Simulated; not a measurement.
# Si3N4 (P6_3/m): Mg_Si, q = −1

Aim: the structure, spin and electronic states of Mg_Si in Si3N4 (P6_3/m) with charge −1. The model is a cell of 126 host atoms with 1 Si taken out and 1 Mg put in.

Calculated with an electronic-structure code; plane-wave PAW DFT, PBEsol; relaxation and single points of a defect supercell at fixed charge in a uniform background.

### Step 1. The structure

The cell holds 126 atoms: 53 Si, 72 N and 1 Mg. Cell: a = 13.206 Å, b = 13.206 Å, c = 8.731 Å, α = 90.0°, β = 90.0°, γ = 120.0°. It derives from Si3N4 (space group P6_3/m). Nearest the centre at fractional (0.353, 0.473, 0.583): Mg44 at 0.00 Å, N62 at 1.73 Å, N113 at 1.74 Å, N71 at 1.74 Å, N67 at 1.74 Å, Si86 at 2.91 Å, Si2 at 2.91 Å, Si56 at 3.00 Å. The cell carries charge −1.

Screening for the image-charge correction: ε∞ = (4.29, 4.29, 4.37), ε0 = (8.29, 8.29, 8.25), from a response run on this crystal (DFPT, PBEsol) at that run's own cell.

The cell's shortest repeat is 8.7 Å.

The total moment is held at 1 μB.

### Step 2. Geometry, PBEsol

Random displacements of about 0.05 Å break the site symmetry at the start, so that the relaxation can reach a distorted minimum if there is one. Forces are taken at one point at (¼, ¼, ¼). The cell holds 1 electron more than the neutral one, with a uniform background that keeps it neutral on the whole. The electron count is odd, so at least one spin is unpaired; this run locks the moment at 1 μB.

Contents of qm1_M1.relax/input.yaml:

```yaml
crystal:
  lattice:
    - [11.43668588, 6.60297367, 0.0]
    - [-11.43668588, 6.60297367, 0.0]
    - [0.0, 0.0, 8.73076733]
  atoms:
    - { symbol: Si, position: [0.01950046, 0.80655545, 0.25] }
    - { symbol: Si, position: [0.3528338, 0.47322211, 0.25] }
    - { symbol: Si, position: [0.68616713, 0.13988878, 0.25] }
    - { symbol: Si, position: [0.21294502, 0.01950046, 0.08333333] }
    - { symbol: Si, position: [0.54627835, 0.68616713, 0.08333333] }
    - { symbol: Si, position: [0.87961168, 0.3528338, 0.08333333] }
    - { symbol: Si, position: [0.13988878, 0.45372165, 0.08333333] }
    - { symbol: Si, position: [0.47322211, 0.12038832, 0.08333333] }
    - { symbol: Si, position: [0.80655545, 0.78705498, 0.08333333] }
    - { symbol: Si, position: [0.19344455, 0.21294502, 0.25] }
    - { symbol: Si, position: [0.52677789, 0.87961168, 0.25] }
    - { symbol: Si, position: [0.86011122, 0.54627835, 0.25] }
    - { symbol: Si, position: [0.12038832, 0.6471662, 0.25] }
    - { symbol: Si, position: [0.45372165, 0.31383287, 0.25] }
    - { symbol: Si, position: [0.78705498, 0.98049954, 0.25] }
    - { symbol: Si, position: [0.31383287, 0.86011122, 0.08333333] }
    - { symbol: Si, position: [0.6471662, 0.52677789, 0.08333333] }
    - { symbol: Si, position: [0.98049954, 0.19344455, 0.08333333] }
    - { symbol: "N", position: [0.0, 0.66666667, 0.25] }
    - { symbol: "N", position: [0.33333333, 0.33333333, 0.25] }
    - { symbol: "N", position: [0.66666667, 0.0, 0.25] }
    - { symbol: "N", position: [0.0, 0.33333333, 0.08333333] }
    - { symbol: "N", position: [0.33333333, 0.0, 0.08333333] }
    - { symbol: "N", position: [0.66666667, 0.66666667, 0.08333333] }
    - { symbol: "N", position: [0.21345843, 0.45653274, 0.25] }
    - { symbol: "N", position: [0.54679176, 0.12319941, 0.25] }
    - { symbol: "N", position: [0.8801251, 0.78986608, 0.25] }
    - { symbol: "N", position: [0.09025902, 0.8801251, 0.08333333] }
    - { symbol: "N", position: [0.42359235, 0.54679176, 0.08333333] }
    - { symbol: "N", position: [0.75692569, 0.21345843, 0.08333333] }
    - { symbol: "N", position: [0.12319941, 0.57640765, 0.08333333] }
    - { symbol: "N", position: [0.45653274, 0.24307431, 0.08333333] }
    - { symbol: "N", position: [0.78986608, 0.90974098, 0.08333333] }
    - { symbol: "N", position: [0.21013392, 0.09025902, 0.25] }
    - { symbol: "N", position: [0.54346726, 0.75692569, 0.25] }
    - { symbol: "N", position: [0.87680059, 0.42359235, 0.25] }
    - { symbol: "N", position: [0.1198749, 0.21013392, 0.08333333] }
    - { symbol: "N", position: [0.45320824, 0.87680059, 0.08333333] }
    - { symbol: "N", position: [0.78654157, 0.54346726, 0.08333333] }
    - { symbol: "N", position: [0.24307431, 0.78654157, 0.25] }
    - { symbol: "N", position: [0.57640765, 0.45320824, 0.25] }
    - { symbol: "N", position: [0.90974098, 0.1198749, 0.25] }
    - { symbol: Si, position: [0.01950046, 0.80655545, 0.58333333] }
    - { symbol: Mg, position: [0.3528338, 0.47322211, 0.58333333] }
    - { symbol: Si, position: [0.68616713, 0.13988878, 0.58333333] }
    - { symbol: Si, position: [0.21294502, 0.01950046, 0.41666667] }
    - { symbol: Si, position: [0.54627835, 0.68616713, 0.41666667] }
    - { symbol: Si, position: [0.87961168, 0.3528338, 0.41666667] }
    - { symbol: Si, position: [0.13988878, 0.45372165, 0.41666667] }
    - { symbol: Si, position: [0.47322211, 0.12038832, 0.41666667] }
    - { symbol: Si, position: [0.80655545, 0.78705498, 0.41666667] }
    - { symbol: Si, position: [0.19344455, 0.21294502, 0.58333333] }
    - { symbol: Si, position: [0.52677789, 0.87961168, 0.58333333] }
    - { symbol: Si, position: [0.86011122, 0.54627835, 0.58333333] }
    - { symbol: Si, position: [0.12038832, 0.6471662, 0.58333333] }
    - { symbol: Si, position: [0.45372165, 0.31383287, 0.58333333] }
    - { symbol: Si, position: [0.78705498, 0.98049954, 0.58333333] }
    - { symbol: Si, position: [0.31383287, 0.86011122, 0.41666667] }
    - { symbol: Si, position: [0.6471662, 0.52677789, 0.41666667] }
    - { symbol: Si, position: [0.98049954, 0.19344455, 0.41666667] }
    - { symbol: "N", position: [0.0, 0.66666667, 0.58333333] }
    - { symbol: "N", position: [0.33333333, 0.33333333, 0.58333333] }
    - { symbol: "N", position: [0.66666667, 0.0, 0.58333333] }
    - { symbol: "N", position: [0.0, 0.33333333, 0.41666667] }
    - { symbol: "N", position: [0.33333333, 0.0, 0.41666667] }
    - { symbol: "N", position: [0.66666667, 0.66666667, 0.41666667] }
    - { symbol: "N", position: [0.21345843, 0.45653274, 0.58333333] }
    - { symbol: "N", position: [0.54679176, 0.12319941, 0.58333333] }
    - { symbol: "N", position: [0.8801251, 0.78986608, 0.58333333] }
    - { symbol: "N", position: [0.09025902, 0.8801251, 0.41666667] }
    - { symbol: "N", position: [0.42359235, 0.54679176, 0.41666667] }
    - { symbol: "N", position: [0.75692569, 0.21345843, 0.41666667] }
    - { symbol: "N", position: [0.12319941, 0.57640765, 0.41666667] }
    - { symbol: "N", position: [0.45653274, 0.24307431, 0.41666667] }
    - { symbol: "N", position: [0.78986608, 0.90974098, 0.41666667] }
    - { symbol: "N", position: [0.21013392, 0.09025902, 0.58333333] }
    - { symbol: "N", position: [0.54346726, 0.75692569, 0.58333333] }
    - { symbol: "N", position: [0.87680059, 0.42359235, 0.58333333] }
    - { symbol: "N", position: [0.1198749, 0.21013392, 0.41666667] }
    - { symbol: "N", position: [0.45320824, 0.87680059, 0.41666667] }
    - { symbol: "N", position: [0.78654157, 0.54346726, 0.41666667] }
    - { symbol: "N", position: [0.24307431, 0.78654157, 0.58333333] }
    - { symbol: "N", position: [0.57640765, 0.45320824, 0.58333333] }
    - { symbol: "N", position: [0.90974098, 0.1198749, 0.58333333] }
    - { symbol: Si, position: [0.01950046, 0.80655545, 0.91666667] }
    - { symbol: Si, position: [0.3528338, 0.47322211, 0.91666667] }
    - { symbol: Si, position: [0.68616713, 0.13988878, 0.91666667] }
    - { symbol: Si, position: [0.21294502, 0.01950046, 0.75] }
    - { symbol: Si, position: [0.54627835, 0.68616713, 0.75] }
    - { symbol: Si, position: [0.87961168, 0.3528338, 0.75] }
    - { symbol: Si, position: [0.13988878, 0.45372165, 0.75] }
    - { symbol: Si, position: [0.47322211, 0.12038832, 0.75] }
    - { symbol: Si, position: [0.80655545, 0.78705498, 0.75] }
    - { symbol: Si, position: [0.19344455, 0.21294502, 0.91666667] }
    - { symbol: Si, position: [0.52677789, 0.87961168, 0.91666667] }
    - { symbol: Si, position: [0.86011122, 0.54627835, 0.91666667] }
    - { symbol: Si, position: [0.12038832, 0.6471662, 0.91666667] }
    - { symbol: Si, position: [0.45372165, 0.31383287, 0.91666667] }
    - { symbol: Si, position: [0.78705498, 0.98049954, 0.91666667] }
    - { symbol: Si, position: [0.31383287, 0.86011122, 0.75] }
    - { symbol: Si, position: [0.6471662, 0.52677789, 0.75] }
    - { symbol: Si, position: [0.98049954, 0.19344455, 0.75] }
    - { symbol: "N", position: [0.0, 0.66666667, 0.91666667] }
    - { symbol: "N", position: [0.33333333, 0.33333333, 0.91666667] }
    - { symbol: "N", position: [0.66666667, 0.0, 0.91666667] }
    - { symbol: "N", position: [0.0, 0.33333333, 0.75] }
    - { symbol: "N", position: [0.33333333, 0.0, 0.75] }
    - { symbol: "N", position: [0.66666667, 0.66666667, 0.75] }
    - { symbol: "N", position: [0.21345843, 0.45653274, 0.91666667] }
    - { symbol: "N", position: [0.54679176, 0.12319941, 0.91666667] }
    - { symbol: "N", position: [0.8801251, 0.78986608, 0.91666667] }
    - { symbol: "N", position: [0.09025902, 0.8801251, 0.75] }
    - { symbol: "N", position: [0.42359235, 0.54679176, 0.75] }
    - { symbol: "N", position: [0.75692569, 0.21345843, 0.75] }
    - { symbol: "N", position: [0.12319941, 0.57640765, 0.75] }
    - { symbol: "N", position: [0.45653274, 0.24307431, 0.75] }
    - { symbol: "N", position: [0.78986608, 0.90974098, 0.75] }
    - { symbol: "N", position: [0.21013392, 0.09025902, 0.91666667] }
    - { symbol: "N", position: [0.54346726, 0.75692569, 0.91666667] }
    - { symbol: "N", position: [0.87680059, 0.42359235, 0.91666667] }
    - { symbol: "N", position: [0.1198749, 0.21013392, 0.75] }
    - { symbol: "N", position: [0.45320824, 0.87680059, 0.75] }
    - { symbol: "N", position: [0.78654157, 0.54346726, 0.75] }
    - { symbol: "N", position: [0.24307431, 0.78654157, 0.91666667] }
    - { symbol: "N", position: [0.57640765, 0.45320824, 0.91666667] }
    - { symbol: "N", position: [0.90974098, 0.1198749, 0.91666667] }
  host:
    repeats: [1, 1, 3]
    atoms:
      - { symbol: Si, position: [0.01950046, 0.80655545, 0.75] }
      - { symbol: Si, position: [0.3528338, 0.47322211, 0.75] }
      # ... 40 more atoms of the perfect host
total_charge: -1
basis:
  ecutwfc: 420
  xc_grid: 2
hamiltonian:
  xc: pbesol
  pseudopotentials: { kind: paw, paw: { folder: soft_1 }, xc_functional: pbe }
kpoints:
  mp_grid: { grid: [1, 1, 1], shift: [0.25, 0.25, 0.25] }
magnetization:
  spin_polarized: true
  initial_magnetization: 1
  spin_locking: { lock_magnetization: hard }
scf:
  occupations: { method: fixed }
  max_iter: 100
output:
  forces: true
  charged_corrections:
    epsilon: [4.29, 4.29, 4.37]
    static_epsilon: [8.29, 8.29, 8.25]
    defect_position: [0.352834, 0.473222, 0.583333]
relax:
  f_tol: 0.02
  max_steps: 80
  random_displacement: { amplitude: 0.05, seed: 2770 }
checkpoint:
  write: "../qm1_M1.relax.run"
  compress: false
  write_wavefunctions: true
  write_every: 100000
```

Started as:

```sh
$ dft run input.yaml --threads 4 --pin off --max-ram 15073MiB --backend cpu --events-out ev --progress --plain --runs-dir out
```

Numbers of over 12 decimals in the logs are rounded to 6 here.

The log of the run:

```text
[... repeated set-up lines and file paths are left out, and long positions are rounded to six places ...]
Engine: dft, aarch64-unknown-linux-gnu
Pseudopotentials: kind: paw
Pseudopotential: Si, paw, valence charge 4, recommended cutoff 420 eV (normal), soft_1/Si.paw
Pseudopotential: N, paw, valence charge 5, recommended cutoff 420 eV (normal), soft_1/N.paw
Pseudopotential: Mg, paw, valence charge 10, recommended cutoff 420 eV (normal), soft_1/Mg.paw
Functional definition: PBEsol
  exchange = pbesol_x
  correlation = pbesol_c
Crystal: 126 atoms, lattice volume = 1318.628 Å³
Basis set: ecut = 420 eV, 25805 PW (Γ), exchange–correlation on 180×180×120 points (8 copies of the dense FFT grid, shifted against one another)
Bands: 418, of which v1, the nominal top of the filled ones, is band 292 counted from 1 (291 counted from 0)
Symmetry: 1 space group operations
k-points: 1
Non-local potential: Si, projectors of the file, l = 0: 2, l = 1: 2, l = 2: 1
Non-local potential: N, projectors of the file, l = 0: 2, l = 1: 2, l = 2: 1
Non-local potential: Mg, projectors of the file, l = 0: 3, l = 1: 2, l = 2: 1
PAW form: soft (Blöchl's): semilocal exchange-correlation on the pseudo side does not see the compensation charge
PAW frozen core: Si, regenerated for the run's functional, and the local potential with it (the file was generated under x = pbe(κ = 0.804, μ = 0.219515), c = pbe(β = 0.066725))
PAW frozen core: N, regenerated for the run's functional, and the local potential with it (the file was generated under x = pbe(κ = 0.804, μ = 0.219515), c = pbe(β = 0.066725))
PAW frozen core: Mg, regenerated for the run's functional, and the local potential with it (the file was generated under x = pbe(κ = 0.804, μ = 0.219515), c = pbe(β = 0.066725))
PAW one-centre angular grid: Si, 110 points (default); XC on 64 Gauss nodes
PAW one-centre angular grid: N, 110 points (default); XC on 64 Gauss nodes
PAW one-centre angular grid: Mg, 110 points (default); XC on 64 Gauss nodes
Initial density: superposition of atomic densities (chi_scale 0.1, normalization cell, long waves kept (reshape's long-wave potential 0.27 eV rms))
Starting moments: Σ|m| = 1 μB on 126 of 126 sites
Initial wavefunctions: pseudopotential atomic-orbital guess
Functional: x = pbesol(κ = 0.804, μ = 0.123457), c = pbesol(β = 0.046)
SCF iter   1: F=—  HF=-62332.608454 eV  |F-HF|=—  |Δ(HF+E_count)|=         —  Δρ=7.36e-2 (↑7.36e-2 ↓7.30e-2)  dr2=3.16e2  dr2_m=3.41e-2  M=1.000 μB ∫|m|=1.011 μB  β_m=0.30  ethr=3.10e-3  ⟨swp⟩=7.0  Hψ=3300  notcnv=0  defer=246
preconditioner: auto → Resta (q_TF=auto, 2.381 Å⁻¹)  ε∞=3.6  [insulator: Δε(μ)=0.045 eV  Ē_g=15.320 eV  n_scr=282 (ndim 8)  ℏωp=24.5 eV  f_vac=0.010  ε∞_Penn≈3.6]
spin=Collinear: Resta preconditioning applied to the charge; magnetization (m = ρ↑ − ρ↓) channel mixes plain (no charge-response kernel on spin).
SCF iter   2: F=—  HF=-62257.591278 eV  |F-HF|=—  |Δ(HF+E_count)|=    7.50e1  Δρ=3.82e-2 (↑3.82e-2 ↓3.80e-2)  dr2=8.21e1  dr2_m=1.34e-1  M=1.000 μB ∫|m|=1.280 μB  β_m=0.44  ethr=3.10e-3  ⟨swp⟩=3.5  Hψ=1440  notcnv=0  defer=247
SCF iter   3: F=—  HF=-62235.389779 eV  |F-HF|=—  |Δ(HF+E_count)|=    2.22e1  Δρ=1.76e-2 (↑1.44e-2 ↓1.76e-2)  dr2=8.93e0  dr2_m=2.37e-1  M=1.000 μB ∫|m|=1.169 μB  β_m=0.56  ethr=3.10e-3  ⟨swp⟩=3.5  Hψ=1191  notcnv=0  defer=248
SCF iter   4: F=—  HF=-62234.788870 eV  |F-HF|=—  |Δ(HF+E_count)|=   6.01e-1  Δρ=1.28e-2 (↑7.35e-3 ↓1.28e-2)  dr2=5.33e0  dr2_m=2.25e-1  M=1.000 μB ∫|m|=1.156 μB  β_m=0.54  ethr=1.53e-3  ⟨swp⟩=2.5  Hψ=1302  notcnv=0  defer=249
SCF iter   5: F=—  HF=-62234.013432 eV  |F-HF|=—  |Δ(HF+E_count)|=   7.75e-1  Δρ=5.54e-3 (↑2.01e-3 ↓5.54e-3)  dr2=8.71e-1  dr2_m=8.25e-2  M=1.000 μB ∫|m|=1.110 μB  β_m=0.56  ethr=9.15e-4  ⟨swp⟩=2.5  Hψ=1036  notcnv=0  defer=248
[...]
Magnetization: 1.0000 μB (292.0000 up, 291.0000 down)
Absolute magnetization: 1.0742 μB (∫|ρ↑−ρ↓|, with the PAW one-centre terms)
Spin contamination: 0.0015 ħ² per cell (⟨S²⟩ above its minimum at these occupations)
Per-site moments (μB) at R_I (Å): [(-6.758190522403113e-6, 0.711558), (-9.072417089645607e-5, 0.682300), (2.9650337306597474e-5, 0.711106), [... 123 left out ...]
Free energy (F): -62241.815378 eV
Harris-Foulkes:  -62241.815378 eV  (|F-HF|=1.02e-9)
Internal energy: -62241.815378 eV  (E = F + TS)
E sigma→0 (E₀):  -62241.815378 eV
Fermi energy:    8.042707 (↑ 7.980694, ↓ 8.042707) eV
--- Per-component energies (eV) ---
  E_band       = 171.764035
  E_kinetic    = 12005.324352
  E_local      = -20117.479708  (includes V_loc(G=0)·N_el)
  E_nonlocal   = 3853.832972
  E_hartree    = 7101.109811
  E_xc         = -7358.191565
  E_vxc        = -8135.596249  (∫ρ·V_xc dr)
  E_paw        = -35587.245149  (= ΣΔE_a)
  E_vpaw       = -1636.601504  (= ΣTr[D̂ρ^β])
  E_aug_tail   = 0.064506  (compensation charges beyond the density's cutoff)
  E_ewald      = -22142.985291
  E_core_change = 3.754694  (= ΣΔE_core)
  E_smearing   = -0.000000  (= −TS)
  E_closure    = 0.000000  (closes the sum)
  E_deformation_potential = -16.271560  (in the stress; not in F)
  Σ components = -62241.815378   (vs F -62241.815378, Δ=0.00e0)
--- Forces (eV/Å), atoms counted from 1 ---
  atom   1  Si    -0.00024566    -0.00014755     0.00008333
  atom   2  Si    -0.00032708     0.00155115     0.00243023
  [... 41 atoms left out ...]
  atom  44  Mg    -0.00186543    -0.00094434     0.00019984
  [... 2 atoms left out ...]
  atom  47  Si     0.00028342    -0.00187523     0.00045487
  [... 4 atoms left out ...]
  atom  52  Si     0.00088390    -0.00343255    -0.00017749
  [... 3 atoms left out ...]
  atom  56  Si     0.00182187     0.00166730    -0.00026344
  [... 5 atoms left out ...]
  atom  62  N      0.00032843     0.00133384    -0.00068098
  [... 4 atoms left out ...]
  atom  67  N     -0.00019067     0.00041071    -0.00418239
  [... 3 atoms left out ...]
  atom  71  N     -0.00051762    -0.00033848    -0.00211981
  [... 14 atoms left out ...]
  atom  86  Si    -0.00116743     0.00296295     0.00341154
  [... 26 atoms left out ...]
  atom 113  N      0.00201141     0.00161146    -0.00078040
  [... 13 atoms left out ...]
  max |Σ_I F_I| component: 1.20e-5 eV/Å
--- Charged-cell corrections in eV (Makov–Payne, q = -1.000 e, ε = [8.290, 8.290, 8.250]) ---
  F (periodic)     = -62241.815378  (uncorrected; the corrections below are reported, never added to it)
  E_corr1          = +0.218289  (monopole, q²α_M/2ε̄L, of the cell on which ε is isotropic)
  F Makov-Payne    = -62241.597088  (F + E_corr1; no measured alignment; for a localised charge, not one spread in a band: unchecked)
  no potential alignment in this run, which stands beside a crystal: run the host's input off dft write-host-input, and read the two finished runs by dft place-levels (neither reads a slab, a wire or a sheet, whose cell leaves a vacuum)
--- Band table (eV) ---
  k-point 0 ↑: bands = ["-63.5526", "-30.5247", "-30.5188", "-30.5110", [... 410 left out ...] "17.1664", "17.1853", "17.2016", "17.2220"]
  k-point 0 ↓: bands = ["-63.5534", "-30.5255", "-30.5196", "-30.5119", [... 410 left out ...] "17.1712", "17.1911", "17.2070", "17.2268"]
--- Relaxed structure (9 steps of the walk, 8 accepted, 0 SCFs on fresh bases) ---
  F+E_penalty+E_count = -62241.81537785 eV   max|allowed force component| = 4.182e-3 eV/Å
  atoms:
    - { symbol: Si, position: [0.019290, 0.805849, 0.249273] }
    - { symbol: Si, position: [0.353965, 0.477422, 0.250324] }
    [... 41 atoms left out ...]
    - { symbol: Mg, position: [0.357795, 0.476101, 0.583506] }
    [... 2 atoms left out ...]
    - { symbol: Si, position: [0.549273, 0.688467, 0.413184] }
    [... 4 atoms left out ...]
    - { symbol: Si, position: [0.190487, 0.206492, 0.583636] }
    [... 3 atoms left out ...]
    - { symbol: Si, position: [0.455242, 0.311229, 0.583699] }
    [... 5 atoms left out ...]
    - { symbol: N, position: [0.330256, 0.315894, 0.583591] }
    [... 4 atoms left out ...]
    - { symbol: N, position: [0.200352, 0.453190, 0.583598] }
    [... 3 atoms left out ...]
    - { symbol: N, position: [0.435367, 0.554062, 0.397181] }
    [... 14 atoms left out ...]
    - { symbol: Si, position: [0.353918, 0.477304, 0.916753] }
    [... 26 atoms left out ...]
    - { symbol: N, position: [0.435371, 0.553962, 0.769891] }
    [... 13 atoms left out ...]
[key lines of the parts left out:]
SCF converged after 9 iterations
```

It took 15 min on 4 threads of Arm Neoverse V1, shared host; peak memory 5.6 GiB; 57 min of CPU time.

The steps of the relaxation:

```tsv
step	energy less that of the first step (eV)	largest force component (eV/Å)
1	0.0000	6.8714
2	-5.0465	3.8344
3	-7.7470	0.4828
4	-7.6128	0.9193
5	-7.8269	0.1276
6	-7.8306	0.1339
7	-7.8316	0.0348
8	-7.8316	0.0695
9	-7.8318	0.0042
```

Relaxation step 4 was tried and not accepted.

The atoms that moved most (Å, from the sites as typed, ahead of the random displacement, the mean shift of all atoms taken out):

```tsv
atom	dx	dy	dz	length
N71	0.051	0.125	-0.173	0.219
N113	0.052	0.124	0.171	0.218
N62	0.164	-0.137	0.000	0.213
N67	-0.112	-0.110	0.000	0.157
N76	0.012	-0.127	0.000	0.127
N35	0.007	0.097	-0.023	0.100
N119	0.007	0.097	0.020	0.100
Si52	0.039	-0.063	0.000	0.075
```

The largest force component ends at 0.0042 eV/Å, within the tolerance of 0.02 eV/Å. The energy fell by 7.83 eV, counted from the randomly displaced start.

Neighbours of Mg44 at the end:

```tsv
atom	distance (Å)
N71	1.924
N113	1.924
N67	1.946
N62	1.959
Si2	2.910
Si86	2.910
Si56	3.033
N83	3.043
Si89	3.062
Si47	3.063
```

(Continued in part 2 of 2.)

[Logs are printed without paths, hosts, clocks, repeated set-up lines and the standing remarks that a program may print on its own settings, such as how far it seeks lower states.]

[Hosts, paths, dates, database ids (printed as entryN), source tags and the programs' standing remarks are cut or masked in the printed files.]

[A defect's name tells the site on which it was built; relaxed atoms can leave that site.]

[For some hosts the program warned that the k-mesh of the response run may be too coarse for force constants and the static dielectric constant; such warnings are not shown here.]
